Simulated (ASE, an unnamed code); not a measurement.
# H6C5N3ClO (Pnma) (128 atoms): a short ab initio trajectory

How do the atoms of H6C5N3ClO (Pnma) (128 atoms) move, and what local order do they keep?

Main program and level: unnamed code; Kohn-Sham DFT, PBE+D3(BJ), PAW (set soft_2), plane waves.

Most raw output is cut from this account.

### 1. Starting point

The cell holds 128 atoms: 48 H, 40 C, 24 N, 8 Cl and 8 O. Cell: a = 7.636 Å, b = 13.134 Å, c = 13.746 Å, α = 90.0°, β = 90.0°, γ = 90.0°. It derives from H6C5N3ClO (Pnma), repeated 1×2×1. H6C5N3ClO, space group Pnma, structure from the Crystallography Open Database, 1 x 2 x 1 conventional cells; every coordinate displaced by a Gaussian of 0.01 Å; bonds to H set to neutron lengths (C-H 1.089, N-H 1.015, O-H 0.983, B-H 1.19 Å) where the listed ones are shorter.

Before any run, some limits are plain. Sampling is at Γ alone, for a cell whose shortest periodic width is 8 Å.

### 2. Single point at the start

A single point comes first, to see the forces before anything moves.

input.yaml reads:

```yaml
crystal:
  lattice:
    - [7.6358, 0.0, 0.0]
    - [0.0, 13.1342, 0.0]
    - [0.0, 0.0, 13.746]
  atoms:
    - { symbol: H, position: [0.34937, 0.12608, 0.69495] }
    - { symbol: H, position: [0.15243, 0.37477, 0.19415] }
    - { symbol: H, position: [0.64987, 0.37476, 0.3056] }
    - { symbol: H, position: [0.84516, 0.12555, 0.80576] }
    - { symbol: H, position: [0.51307, 0.05701, 0.75772] }
    - { symbol: H, position: [0.98419, 0.44264, 0.25883] }
    - { symbol: H, position: [0.48664, 0.30793, 0.23982] }
    - { symbol: H, position: [0.01462, 0.19334, 0.7404] }
    - { symbol: H, position: [0.48527, 0.44438, 0.24125] }
    - { symbol: H, position: [0.01605, 0.05634, 0.74198] }
    - { symbol: H, position: [0.51404, 0.19292, 0.75871] }
    - { symbol: H, position: [0.98593, 0.30779, 0.25842] }
    - { symbol: H, position: [0.88242, 0.12459, 0.11022] }
    - { symbol: H, position: [0.61834, 0.37572, 0.61121] }
    - { symbol: H, position: [0.12139, 0.37583, 0.88998] }
    - { symbol: H, position: [0.37938, 0.12508, 0.38982] }
    - { symbol: H, position: [0.90001, 0.19335, 0.99788] }
    - { symbol: H, position: [0.60175, 0.30619, 0.49746] }
    - { symbol: H, position: [0.10132, 0.44184, 0.00082] }
    - { symbol: H, position: [0.39916, 0.05779, 0.50154] }
    - { symbol: H, position: [0.10234, 0.30669, 0.00141] }
    - { symbol: H, position: [0.39575, 0.19305, 0.50104] }
    - { symbol: H, position: [0.899, 0.05802, 0.9994] }
    - { symbol: H, position: [0.6025, 0.44166, 0.50004] }
    - { symbol: C, position: [0.3818, 0.12528, 0.09077] }
    - { symbol: C, position: [0.12107, 0.3751, 0.59086] }
    - { symbol: C, position: [0.62068, 0.37523, 0.90938] }
    - { symbol: C, position: [0.87812, 0.12523, 0.4084] }
    - { symbol: C, position: [0.40378, 0.12371, 0.93085] }
    - { symbol: C, position: [0.09639, 0.37471, 0.42911] }
    - { symbol: C, position: [0.59499, 0.37409, 0.07043] }
    - { symbol: C, position: [0.90624, 0.125, 0.56964] }
    [... 90 atom lines left out ...]
    - { symbol: Cl, position: [0.75176, 0.87385, 0.80568] }
    - { symbol: Cl, position: [0.74965, 0.6255, 0.30531] }
    - { symbol: O, position: [0.32145, 0.62478, 0.8455] }
    - { symbol: O, position: [0.17769, 0.87604, 0.34487] }
    - { symbol: O, position: [0.67822, 0.87399, 0.1553] }
    - { symbol: O, position: [0.8208, 0.62518, 0.65429] }
kpoints:
  mp_grid: { grid: [1, 1, 1] }
hamiltonian:
  xc: pbe
  dispersion: d3bj
scf:
  occupations: { method: fixed }
output:
  forces: true
```

Started as:

```console
$ dft run input.yaml --threads 4 --pin off --max-ram 8192MiB --backend cpu --events-out ev --progress --plain --runs-dir out
```

The job ended after 7.8 s (4 threads of Arm Neoverse V2, shared host; peak memory 1.6 GiB; 30 s of CPU time).

The run gave:

```yaml
free_energy: -33199.8740 eV
free_energy_per_atom: -259.3740 eV/atom
scf_cycles: 9
r_m_s_force_component: 0.5049 eV/Å
longest_force: 2.597 eV/Å
fermi_energy: 0.3212 eV
```

The r.m.s. force component of 0.50 eV/Å sets the starting point.

Length of the force by element:

| element | coordination | atoms | mean length of the force (eV/Å) | spread | least | most |
| --- | --- | --- | --- | --- | --- | --- |
| C | all | 40 | 1.17 | 0.530 | 0.174 | 2.60 |
| Cl | all | 8 | 0.278 | 0.249 | 0.0704 | 0.901 |
| H | all | 48 | 0.500 | 0.243 | 0.0995 | 0.970 |
| N | all | 24 | 0.662 | 0.286 | 0.116 | 1.31 |
| O | all | 8 | 0.625 | 0.299 | 0.196 | 1.01 |

### 3. Dynamics started at 600 K

A Nosé–Hoover thermostat steers the temperature while disturbing the dynamics little. The time step is 0.5 fs, short enough for the stretching of bonds to hydrogen.

Changes to input.yaml since step 2:

```diff
@@ -16 +16,8 @@
   forces: true
+md:
+  timestep: 0.5
+  n_steps: 362
+  ensemble: nvt_nose_hoover
+  temperature: 600
+  initial_velocities: maxwell_boltzmann
+  seed: 445
```

Elapsed: 32 min, on 4 threads; peak memory 1.6 GiB.

The program notes that it switched symmetry off.

Rows from the run:

| time (fs) | T (K) | potential (meV/atom) | conserved (meV/atom) |
| --- | --- | --- | --- |
| 0.0 | 600 | 0.0 | 0.00 |
| 12.0 | 431 | 21.9 | 0.06 |
| 24.0 | 358 | 32.0 | 0.13 |
| 36.0 | 370 | 31.8 | 0.13 |
| 48.5 | 361 | 34.5 | 0.10 |
| 60.5 | 359 | 36.6 | 0.13 |
| 72.5 | 358 | 38.8 | 0.15 |
| 84.5 | 381 | 37.4 | 0.14 |
| 96.5 | 399 | 36.7 | 0.11 |
| 108.5 | 365 | 42.5 | 0.12 |
| 120.5 | 424 | 36.5 | 0.14 |
| 132.5 | 387 | 43.1 | 0.16 |
| 145.0 | 404 | 42.8 | 0.11 |
| 157.0 | 425 | 42.3 | 0.12 |
| 169.0 | 422 | 44.9 | 0.18 |
| 181.0 | 433 | 45.8 | 0.19 |

Mean square displacement from the first frame to the last: H 1.9 Å², C 0.14 Å², N 0.13 Å², Cl 0.26 Å², O 0.17 Å².

Mean square displacement against time lag:

| time lag (fs) | C (Å²) | Cl (Å²) | H (Å²) | N (Å²) | O (Å²) |
| --- | --- | --- | --- | --- | --- |
| 0.5 | 2.1e-5 | 8.2e-6 | 2.3e-4 | 1.8e-5 | 1.6e-5 |
| 4.0 | 0.00129 | 5.1e-4 | 0.0130 | 0.00109 | 9.8e-4 |
| 8.0 | 0.00449 | 0.00198 | 0.0389 | 0.00391 | 0.00357 |
| 11.5 | 0.00792 | 0.00394 | 0.0656 | 0.00705 | 0.00656 |
| 15.5 | 0.0116 | 0.00678 | 0.0995 | 0.0107 | 0.0101 |
| 19.0 | 0.0145 | 0.00970 | 0.125 | 0.0135 | 0.0131 |
| 23.0 | 0.0177 | 0.0134 | 0.159 | 0.0166 | 0.0162 |
| 26.5 | 0.0208 | 0.0170 | 0.202 | 0.0194 | 0.0190 |
| 30.5 | 0.0248 | 0.0214 | 0.258 | 0.0229 | 0.0223 |
| 34.0 | 0.0286 | 0.0252 | 0.314 | 0.0262 | 0.0255 |
| 38.0 | 0.0327 | 0.0295 | 0.383 | 0.0299 | 0.0294 |
| 41.5 | 0.0361 | 0.0331 | 0.440 | 0.0332 | 0.0329 |
| 45.5 | 0.0401 | 0.0371 | 0.507 | 0.0368 | 0.0368 |
| 49.0 | 0.0439 | 0.0404 | 0.572 | 0.0401 | 0.0402 |
| 53.0 | 0.0486 | 0.0440 | 0.645 | 0.0439 | 0.0439 |
| 56.5 | 0.0529 | 0.0470 | 0.713 | 0.0473 | 0.0471 |
| 60.5 | 0.0577 | 0.0503 | 0.791 | 0.0510 | 0.0509 |
| 64.0 | 0.0618 | 0.0531 | 0.856 | 0.0544 | 0.0548 |
| 68.0 | 0.0664 | 0.0564 | 0.932 | 0.0586 | 0.0599 |
| 71.5 | 0.0706 | 0.0593 | 1.00 | 0.0628 | 0.0649 |
| 75.5 | 0.0753 | 0.0628 | 1.08 | 0.0682 | 0.0708 |
| 79.0 | 0.0793 | 0.0660 | 1.15 | 0.0731 | 0.0757 |
| 83.0 | 0.0835 | 0.0700 | 1.23 | 0.0789 | 0.0803 |
| 86.5 | 0.0867 | 0.0737 | 1.29 | 0.0838 | 0.0833 |
| 90.5 | 0.0899 | 0.0783 | 1.36 | 0.0891 | 0.0858 |

The drift taken off is the plain mean over atoms, not the centre of mass, so with hydrogen in the cell the heavy atoms' values at short lags are too large.

Over the second half of 181 fs the temperature averages 402 K with swings of 30 K r.m.s. The conserved energy stays within 0.20 meV/atom, peak to peak. From first frame to last H has the largest mean square displacement, 1.9 Å² at the end; the farthest move is 2.27 Å. The mean temperature of 402 K lies well off the 600 K of the input, so the thermostat hasn't yet brought the run to equilibrium. The run spans 0.18 ps, too short for its means to be equilibrium values.

### 4. Structure statistics late in the run

The g(r) is a mean over the second half.

Density 1.54 g/cm³, 10.77 Å³ an atom.

Mean of 14 frames. Pair distribution functions g(r), in bins of 0.2 Å:

| r (Å) | total | H-H | H-C | H-N | H-Cl | H-O | C-C |
| --- | --- | --- | --- | --- | --- | --- | --- |
| 1.00 | 1.45 | 0.00 | 6.20 | 0.00 | 0.00 | 0.00 | 0.00 |
| 1.20 | 1.45 | 0.00 | 5.20 | 0.00 | 0.00 | 0.00 | 0.00 |
| 1.40 | 2.21 | 0.00 | 0.00 | 0.00 | 0.00 | 0.00 | 1.56 |
| 1.60 | 0.28 | 0.71 | 0.00 | 0.00 | 0.00 | 0.00 | 0.92 |
| 1.80 | 1.02 | 6.26 | 0.00 | 0.00 | 0.00 | 0.06 | 0.00 |
| 2.00 | 0.41 | 0.30 | 0.55 | 0.02 | 0.00 | 5.11 | 0.00 |
| 2.20 | 0.85 | 0.32 | 0.96 | 0.16 | 0.00 | 2.87 | 2.92 |
| 2.40 | 0.81 | 0.31 | 0.07 | 0.64 | 0.07 | 0.42 | 1.22 |
| 2.60 | 0.80 | 0.74 | 0.33 | 1.51 | 0.51 | 0.63 | 0.07 |
| 2.80 | 0.60 | 0.68 | 0.35 | 1.29 | 1.72 | 0.91 | 0.00 |
| 3.00 | 0.60 | 0.71 | 0.50 | 1.27 | 2.00 | 0.88 | 0.04 |
| 3.20 | 0.89 | 0.78 | 0.84 | 1.14 | 2.38 | 1.01 | 0.49 |
| 3.40 | 1.03 | 0.77 | 0.93 | 0.82 | 1.91 | 1.05 | 0.64 |
| 3.60 | 1.26 | 0.91 | 1.00 | 0.63 | 1.52 | 0.79 | 1.89 |
| 3.80 | 1.29 | 0.99 | 1.30 | 0.93 | 1.17 | 1.07 | 1.48 |
| 4.00 | 1.21 | 1.13 | 1.43 | 0.99 | 1.03 | 0.96 | 1.72 |
| 4.20 | 1.15 | 1.15 | 1.33 | 1.18 | 0.99 | 0.86 | 1.58 |
| 4.40 | 1.08 | 1.05 | 1.31 | 1.33 | 1.07 | 0.75 | 1.06 |
| 4.60 | 1.12 | 0.91 | 1.29 | 1.51 | 1.05 | 0.86 | 1.25 |
| 4.80 | 1.09 | 0.87 | 1.25 | 1.43 | 1.15 | 0.99 | 0.99 |
| 5.00 | 0.99 | 0.79 | 1.17 | 1.20 | 1.00 | 1.15 | 0.78 |
| 5.20 | 0.86 | 0.91 | 1.04 | 1.23 | 0.62 | 0.83 | 0.60 |
| 5.40 | 0.87 | 0.87 | 0.94 | 1.18 | 0.85 | 0.73 | 0.58 |
| 5.60 | 0.85 | 0.91 | 0.95 | 1.13 | 0.72 | 1.00 | 0.53 |
| 5.80 | 0.84 | 0.87 | 0.96 | 1.15 | 0.85 | 1.04 | 0.49 |
| 6.00 | 0.85 | 0.91 | 0.93 | 1.11 | 1.07 | 0.84 | 0.59 |
| 6.20 | 0.85 | 0.98 | 0.80 | 0.98 | 0.92 | 0.97 | 0.87 |
| 6.40 | 0.95 | 0.99 | 0.87 | 0.87 | 0.77 | 0.99 | 0.94 |

### 5. Single point at the last frame

The last frame is solved once more, with the analyses that the dynamics left out.

input.yaml reads:

```yaml
crystal:
  lattice:
    - [7.6358, 0.0, 0.0]
    - [0.0, 13.1342, 0.0]
    - [0.0, 0.0, 13.746]
  atoms:
    - { symbol: H, position: [0.37908, 0.16246, 0.70831] }
    - { symbol: H, position: [0.16746, 0.31429, 0.23004] }
    - { symbol: H, position: [0.62539, 0.37645, 0.3118] }
    - { symbol: H, position: [0.8838, 0.07195, 0.80488] }
    - { symbol: H, position: [0.56454, 0.08384, 0.75259] }
    - { symbol: H, position: [0.01818, 0.40547, 0.23674] }
    - { symbol: H, position: [0.52555, 0.2771, 0.252] }
    - { symbol: H, position: [0.96649, 0.19715, 0.81797] }
    - { symbol: H, position: [0.45741, 0.41064, 0.23433] }
    - { symbol: H, position: [0.0674, 0.10558, 0.73867] }
    - { symbol: H, position: [0.55406, 0.21668, 0.78441] }
    - { symbol: H, position: [0.96006, 0.28965, 0.29767] }
    - { symbol: H, position: [0.90811, 0.20356, 0.07951] }
    - { symbol: H, position: [0.60099, 0.34341, 0.4964] }
    - { symbol: H, position: [0.13337, 0.32928, 0.01961] }
    - { symbol: H, position: [0.40397, 0.18256, 0.50417] }
    - { symbol: H, position: [0.91874, 0.07958, 0.01448] }
    - { symbol: H, position: [0.61426, 0.46548, 0.52324] }
    - { symbol: H, position: [0.17103, 0.32611, 0.88597] }
    - { symbol: H, position: [0.35125, 0.13526, 0.38626] }
    - { symbol: H, position: [0.16098, 0.44289, 0.95229] }
    - { symbol: H, position: [0.38832, 0.04778, 0.47191] }
    - { symbol: H, position: [0.88135, 0.0825, 0.14154] }
    - { symbol: H, position: [0.64372, 0.38367, 0.62407] }
    - { symbol: C, position: [0.38248, 0.10453, 0.09077] }
    - { symbol: C, position: [0.12486, 0.3742, 0.60472] }
    - { symbol: C, position: [0.68163, 0.38335, 0.92218] }
    - { symbol: C, position: [0.85868, 0.1168, 0.44175] }
    - { symbol: C, position: [0.43437, 0.12238, 0.9344] }
    - { symbol: C, position: [0.09638, 0.38882, 0.4426] }
    - { symbol: C, position: [0.62536, 0.37911, 0.08017] }
    - { symbol: C, position: [0.90855, 0.14824, 0.5973] }
    [... 90 atom lines left out ...]
    - { symbol: Cl, position: [0.71666, 0.90434, 0.79873] }
    - { symbol: Cl, position: [0.74387, 0.61131, 0.29595] }
    - { symbol: O, position: [0.2762, 0.6071, 0.85272] }
    - { symbol: O, position: [0.16671, 0.86057, 0.30851] }
    - { symbol: O, position: [0.64629, 0.86008, 0.13919] }
    - { symbol: O, position: [0.80711, 0.65958, 0.64948] }
kpoints:
  mp_grid: { grid: [1, 1, 1] }
hamiltonian:
  xc: pbe
  dispersion: d3bj
scf:
  occupations: { method: fixed }
output:
  forces: true
  stress: true
  populations: true
  dos:
    method: { smearing: { sigma: 0.1 } }
    de: 0.1
    projected: { site_lists: { C: [C], Cl: [Cl], H: [H], "N": ["N"], O: [O] } }
  eigenvalues: true
  write_density: true
  write_potential: true
  volumetric_format: npy
```

Elapsed: 20 s, on 4 threads; peak memory 1.7 GiB; 76 s of CPU time.

Numbers from this run:

```
free energy                                      : -33194.0104 eV
free energy per atom                             : -259.3282 eV/atom
SCF cycles                                       : 10
pressure                                         : 1.482 GPa
r.m.s. force component                           : 1.096 eV/Å
longest force                                    : 4.857 eV/Å
Fermi energy                                     : 0.6359 eV
gap (highest filled to lowest empty level) : 3.433 eV
spilling of the projection                       : 0.01283
```

Length of the force by element:

| element | coordination | atoms | mean length of the force (eV/Å) | spread | least | most |
| --- | --- | --- | --- | --- | --- | --- |
| C | all | 40 | 2.22 | 0.815 | 1.01 | 4.86 |
| Cl | all | 8 | 0.823 | 0.589 | 0.184 | 2.02 |
| H | all | 48 | 1.11 | 0.612 | 0.300 | 3.01 |
| N | all | 24 | 1.88 | 0.883 | 0.609 | 3.65 |
| O | all | 8 | 2.30 | 0.795 | 1.05 | 3.56 |

Löwdin charges by element (they lack the spilled electrons, 0.043 e an atom on average):

| element | coordination | atoms | mean charge (e) | spread | least | most |
| --- | --- | --- | --- | --- | --- | --- |
| C | all | 40 | 0.0879 | 0.361 | -0.475 | 0.501 |
| Cl | all | 8 | 0.0569 | 0.0384 | -0.0071 | 0.109 |
| H | all | 48 | 0.213 | 0.0141 | 0.170 | 0.249 |
| N | all | 24 | -0.287 | 0.0222 | -0.328 | -0.229 |
| O | all | 8 | -0.22 | 0.0253 | -0.273 | -0.187 |

Density of states as counts of states in windows of 1 eV (from the Fermi level), total and the larger projections:

| from (eV) | to (eV) | total | C p | N p | Cl p | H s | O p |
| --- | --- | --- | --- | --- | --- | --- | --- |
| -10 | -9 | 30.7 | 5.7 | 8.6 | 0.9 | 3.6 | 0.6 |
| -9 | -8 | 15.1 | 6.6 | 6.5 | 0.2 | 0.4 | 0.4 |
| -8 | -7 | 17.5 | 6.4 | 2.2 | 0.6 | 2.0 | 3.8 |
| -7 | -6 | 13.2 | 6.0 | 2.7 | 0.3 | 0.8 | 2.8 |
| -6 | -5 | 37.3 | 16.8 | 5.2 | 4.8 | 3.8 | 4.6 |
| -5 | -4 | 36.8 | 19.1 | 4.6 | 2.3 | 5.9 | 3.5 |
| -4 | -3 | 50.9 | 19.6 | 10.8 | 4.4 | 7.9 | 2.4 |
| -3 | -2 | 33.0 | 10.1 | 6.5 | 2.8 | 5.3 | 6.4 |
| -2 | -1 | 37.8 | 3.6 | 8.8 | 20.9 | 1.3 | 2.5 |
| -1 | 0 | 44.4 | 2.3 | 29.2 | 2.8 | 1.0 | 4.9 |
| 0 | 1 | 2.0 | 0.1 | 1.6 | 0.1 | 0.0 | 0.0 |
| 1 | 3 | 0.0 | 0.0 | 0.0 | 0.0 | 0.0 | 0.0 |
| 3 | 4 | 20.0 | 10.7 | 6.4 | 0.5 | 0.8 | 0.7 |
| 4 | 5 | 12.0 | 6.4 | 3.7 | 0.3 | 0.3 | 0.7 |

With fixed occupations the program's Fermi level is the highest filled level; weight inside the gap is the broadening of levels at its edges.

Between -23 and -10 eV lie 113 more states.

The levels nearest the highest filled one (over half full), pooled over k-points and spins:

| level less the highest filled one (eV) | occupation |
| --- | --- |
| -0.192 | 2 |
| -0.150 | 2 |
| -0.112 | 2 |
| -0.0658 | 2 |
| -0.0096 | 2 |
| 0 | 2 |
| 3.43 | 0 |
| 3.48 | 0 |
| 3.52 | 0 |
| 3.59 | 0 |
| 3.70 | 0 |
| 3.73 | 0 |

Valence density in the ac plane at fractional y = 0.117, with atoms of H and C and N and Cl and O within 0.2 Å of it. It is the smooth field of the valence electrons, not physical close to the nuclei.

Values in e/Å³, 13 rows by 16 columns, each cell a mean:
```
0.0 0.0 0.0 0.3 1.0 1.7 1.9 1.6 1.9 3.0 2.7 0.7 0.1 0.1 0.1 0.1
0.0 0.0 0.0 0.1 0.7 3.2 3.7 1.3 0.5 0.4 0.4 0.1 0.0 0.0 0.1 0.1
0.8 0.3 0.1 0.1 0.4 1.7 2.1 1.3 1.0 0.4 0.1 0.0 0.1 0.3 1.1 1.3
1.2 0.9 0.2 0.0 0.0 0.2 0.6 0.9 0.9 0.5 0.1 0.1 0.5 1.6 1.5 1.1
0.5 0.6 0.3 0.1 0.0 0.0 0.1 0.0 0.0 0.0 0.0 0.1 0.6 1.8 1.5 0.7
1.7 2.5 1.4 0.3 0.1 0.1 0.1 0.0 0.0 0.0 0.1 0.7 1.7 1.8 1.3 1.1
0.7 1.6 1.6 1.4 1.2 1.3 1.0 0.3 0.1 0.0 0.1 0.7 1.9 2.2 1.1 0.5
3.1 2.3 0.7 0.4 0.7 1.4 0.9 0.2 0.1 0.1 0.4 0.7 1.1 1.4 1.5 2.0
0.6 0.4 0.1 0.0 0.1 0.2 0.2 0.0 0.1 0.4 1.4 1.1 1.5 0.9 0.2 0.3
0.0 0.1 0.2 0.6 0.7 0.3 0.1 0.0 0.0 0.1 0.2 0.5 0.4 0.2 0.0 0.0
0.1 0.2 1.1 1.4 1.4 1.2 0.3 0.3 0.6 0.7 0.2 0.1 0.1 0.2 0.2 0.1
0.1 0.1 0.2 0.5 0.8 1.3 1.5 1.7 2.6 2.8 1.4 0.6 0.8 1.3 1.2 0.4
0.1 0.0 0.1 0.5 2.1 3.0 1.8 0.6 0.5 1.4 1.9 1.5 1.1 1.2 1.3 0.6
```
Columns run along a (7.6 Å), rows up along c (13.7 Å). Atoms in or near the plane, at fractional coordinates: H at (0.07, 0.74), C at (0.38, 0.09), C at (0.86, 0.44), C at (0.43, 0.93), C at (0.66, 0.05), C at (0.14, 0.49), C at (0.95, 0.77), C at (0.85, 0.07), C at (0.33, 0.47), N at (0.55, 0.12), N at (0.03, 0.41), N at (0.32, 0.01), N at (0.60, 0.95), Cl at (0.24, 0.19) and more.

Electrostatic potential energy in the ac plane at fractional y = 0.117, with atoms of H and C and N and Cl and O within 0.2 Å of it. With pseudopotentials it is smooth inside the atoms' cores, unlike the true potential.

Ten even steps from '0' (-61 eV) to '9' (8 eV), each cell a mean:
```
999997434455116999999
999999861025237999999
999999853478999999999
999999522589999999999
799999865568999999854
368999997325899999710
757999998778999997666
999999999999999974478
889999999999999997667
524899999999999987425
634789999999999633667
862258768999999622688
762156104899999863258
126888436999999861034
237999857999985456675
999999989999951126899
999999999999974348999
999988999999998899999
998632489999999999999
998511279999999999999
999865666752379998889
999998610341256873269
999998633687510451158
999995005888633688789
```
Columns run along a (7.6 Å; values clipped at the 3rd and 97th percentile), rows up along c (13.7 Å). Atoms in or near the plane, at fractional coordinates: H at (0.07, 0.74), C at (0.38, 0.09), C at (0.86, 0.44), C at (0.43, 0.93), C at (0.66, 0.05), C at (0.14, 0.49), C at (0.95, 0.77), C at (0.85, 0.07), C at (0.33, 0.47), N at (0.55, 0.12), N at (0.03, 0.41), N at (0.32, 0.01), N at (0.60, 0.95), Cl at (0.24, 0.19) and more.

Mean Löwdin charges: C +0.09, Cl +0.06, H +0.21, N -0.29, O -0.22 e (they miss 1.3 % of the electrons, so they add up to more than the cell's charge). Charges this small depend on the projection, at times even in sign. The largest share in the top eV of filled states is N p (67 % of the projected weight), and in the lowest eV of empty states C p (55 % of the projected weight).

A closer look about C89, which bears the longest force: 8 atoms, nearest first, numbered in the order of the input, with positions taken from that point.

| atom | x | y | z | distance (Å) | Löwdin charge (e) | Fx | Fy | Fz (eV/Å) |
| --- | --- | --- | --- | --- | --- | --- | --- | --- |
| C89 | 0.00 | 0.00 | 0.00 | 0.00 | 0.33 | 1.58 | 0.27 | 4.59 |
| N113 | -0.72 | -0.03 | -1.03 | 1.26 | -0.23 | -1.21 | 0.00 | -1.01 |
| N109 | 1.33 | 0.11 | 0.15 | 1.34 | -0.28 | -0.37 | -0.66 | 1.03 |
| Cl121 | -0.83 | -0.05 | 1.62 | 1.82 | -0.01 | 0.15 | -0.04 | -1.23 |
| C93 | 0.04 | 0.11 | -2.12 | 2.12 | 0.48 | 1.52 | -0.20 | -1.02 |
| C97 | 2.02 | 0.15 | -0.98 | 2.25 | 0.33 | 0.34 | 1.08 | -1.22 |
| N117 | 1.40 | 0.23 | -2.16 | 2.58 | -0.31 | -1.07 | -0.33 | -0.83 |
| H71 | 0.62 | 2.31 | 1.86 | 3.03 | 0.20 | 0.74 | 1.01 | 0.36 |

### 6. Results

| Property | Result |
| --- | --- |
| mean temperature, second half | 402.4 K |
| temperature swing, second half | 29.83 K |
| slope of the conserved energy against time, by least squares | 0.2532 meV/atom/ps |
| free energy per atom | -259.3282 eV/atom |
| density | 1.538 g/cm³ |
| pressure | 1.482 GPa |
| r.m.s. force component | 1.096 eV/Å |
| gap (highest filled to lowest empty level) | 3.433 eV |
| wall time of the 3 DFT runs | 33 min |

In words: Over the second half of 181 fs the temperature averages 402 K with swings of 30 K r.m.s. The conserved energy stays within 0.20 meV/atom, peak to peak. The mean temperature of 402 K lies well off the 600 K of the input, so the thermostat hasn't yet brought the run to equilibrium. The run spans 0.18 ps, too short for its means to be equilibrium values. The highest filled and lowest empty levels differ by 3.43 eV at Γ alone; the mesh holds the band edges only if they fold onto it, so the gap at this level can be narrower or closed, while semilocal functionals tend to narrow gaps against experiment.

**Limits.** The pressure of a single frame lacks the kinetic term, about 0.52 GPa here.

[Logs are printed without paths, hosts, clocks, repeated set-up lines and the standing remarks that a program may print on its own settings, such as how far it seeks lower states.]

[Hosts, paths, dates, database ids (printed as entryN), source tags and the programs' standing remarks are cut or masked in the printed files.]
